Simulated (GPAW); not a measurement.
SnO (Pmn2_1), treated twice.

Symmetry: Pmn2_1, No. 31, orthorhombic system. The conventional cell has a = 3.355 Å, b = 5.674 Å, c = 4.222 Å, α = 90.00°, β = 90.00°, γ = 90.00°. Sn has 3 O at 2.15 to 2.16 Å nearest. Nearest to O lie 3 Sn at 2.15 to 2.16 Å. Farther neighbours and most contacts between anions are not listed.

```xyz
4
Lattice="3.3550 0.0000 0.0000 0.0000 5.6741 0.0000 0.0000 0.0000 4.2220" Properties=species:S:1:pos:R:3 pbc="T T T"
Sn    0.0000    1.3159    2.1665
Sn    1.6775    4.3582    0.0555
O     0.0000    5.0570    3.1110
O     1.6775    0.6171    1.0000
```

The cell and positions are those that the Materials Project relaxed with its own functionals (PBE, PBE+U or r2SCAN), kept fixed. This is not the form that SnO usually takes at ambient conditions.

The first (GPAW, G0W0 on LDA, PAW, 4×2×2 mesh, 84 bands, screening to 60 eV, Godby-Needs plasmon pole) moved the gap on the mesh from 1.85 eV to 2.54 eV.

**Question.** What gap does the second give (GPAW, G0W0 on LDA, extrapolated in the cutoff, PAW, 4×2×2 mesh, screening to 100 eV, Godby-Needs plasmon pole)?

2.66 eV, that is +0.12 eV from the first. 

These stock PAW sets were not made for GW.

In the G0W0, extrapolated in the cutoff run levels were corrected at 2 k points alone, so a gap called «on the mesh» is the least over those, and an edge elsewhere would be missed.

Measured cost of this study's runs, whether or not they are used above (GPAW, LDA, SnO, 4 atoms, cutoff 600 eV), all on 4 MPI ranks of Arm Neoverse V2, shared host:

| run | k-mesh | bands | screening cutoff | frequencies | wall time |
| --- | --- | --- | --- | --- | --- |
| SCF | 8×4×6 | – | – | – | 21 s |
| states at fixed density | 4×2×2 | 192 | – | – | 48 s |
| G0W0 | 4×2×2 | 84 | 60 eV | plasmon pole | 16 s |
| G0W0 | 4×2×2 | – | 100 eV | plasmon pole | 53 s |

Each time is that of one step. Some steps read the files of earlier runs, which need not all be listed here.

[Paths, hosts, dates, memory and timing lines, banners, echoed tables and standing remarks are left out of the program output.]

[Logs are printed without paths, hosts, clocks, repeated set-up lines and the standing remarks that a program may print on its own settings, such as how far it seeks lower states.]

[Runs of the session that timed out or met a known fault of the program may be left out.]

[Hosts, paths, dates, database ids (printed as entryN), source tags and the programs' standing remarks are cut or masked in the printed files.]
